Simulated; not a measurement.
Rows from a G0W0 calculation on HfSiO4 (Hafnon) (G0W0 on PBE, plane waves, PAW; PAW set soft_1; 4×4×4 mesh, 537 empty bands, screening to 150 eV, PAW set soft_1 files), in eV. Spin-orbit coupling is left out.

| row | k | band | start | Σx | Σc at the solution | Vxc |
| --- | --- | --- | --- | --- | --- | --- |
| A | (0.000, 0.000, -0.500) | c1 | 14.915 | -10.985 | -4.760 | -16.750 |
| B | Γ | v2 | 8.897 | -26.359 | 4.711 | -20.526 |
| C | Γ | c2 | 15.560 | -12.209 | -4.840 | -18.175 |
| D | Γ | c1 | 15.289 | -11.909 | -5.129 | -18.155 |
| E | (0.000, 0.000, -0.500) | v1 | 8.858 | -26.222 | 4.624 | -20.470 |
| F | Γ | v1 | 9.442 | -26.616 | 4.622 | -20.948 |

Question: Give the quasiparticle energies and the shift of each level.

The quasiparticle equation reads E = start + Σx + Σc(E) − Vxc.

| row | E (eV) | shift (eV) |
| --- | --- | --- |
| A | 15.920 | +1.005 |
| B | 7.775 | −1.122 |
| C | 16.686 | +1.126 |
| D | 16.405 | +1.116 |
| E | 7.730 | −1.128 |
| F | 8.396 | −1.046 |

The gap over the computed points goes from 5.47 eV to 7.52 eV.

Limits: not at the basis limit; no spin-orbit coupling.

Measured cost of this study's runs, whether or not they are used above (HfSiO4, 12 atoms, cutoff 420 eV), all on 1 × NVIDIA H100 80GB HBM3 (shared by up to 6 runs) with 3 threads of AMD EPYC 7R13 (Zen 3), shared host:

| run | level | k-mesh | empty bands | screening cutoff | frequencies | wall time |
| --- | --- | --- | --- | --- | --- | --- |
| G0W0 | PBE | 4×4×4 | 537 | 150 eV | contour deformation | 64 s |
| G0W0 | HSE06 | 4×4×4 | 292 | 100 eV | contour deformation | 83 s |
| SCF and optical response | PBE | 6×6×6 | – | – | – | 41 s |

[Runs of the session that timed out or met a known fault of the program may be left out.]

[Cells called generated may have been cut or substituted from an entry of the Crystallography Open Database or the Materials Project.]

[Hosts, paths, dates, database ids (printed as entryN), source tags and the programs' standing remarks are cut or masked in the printed files.]
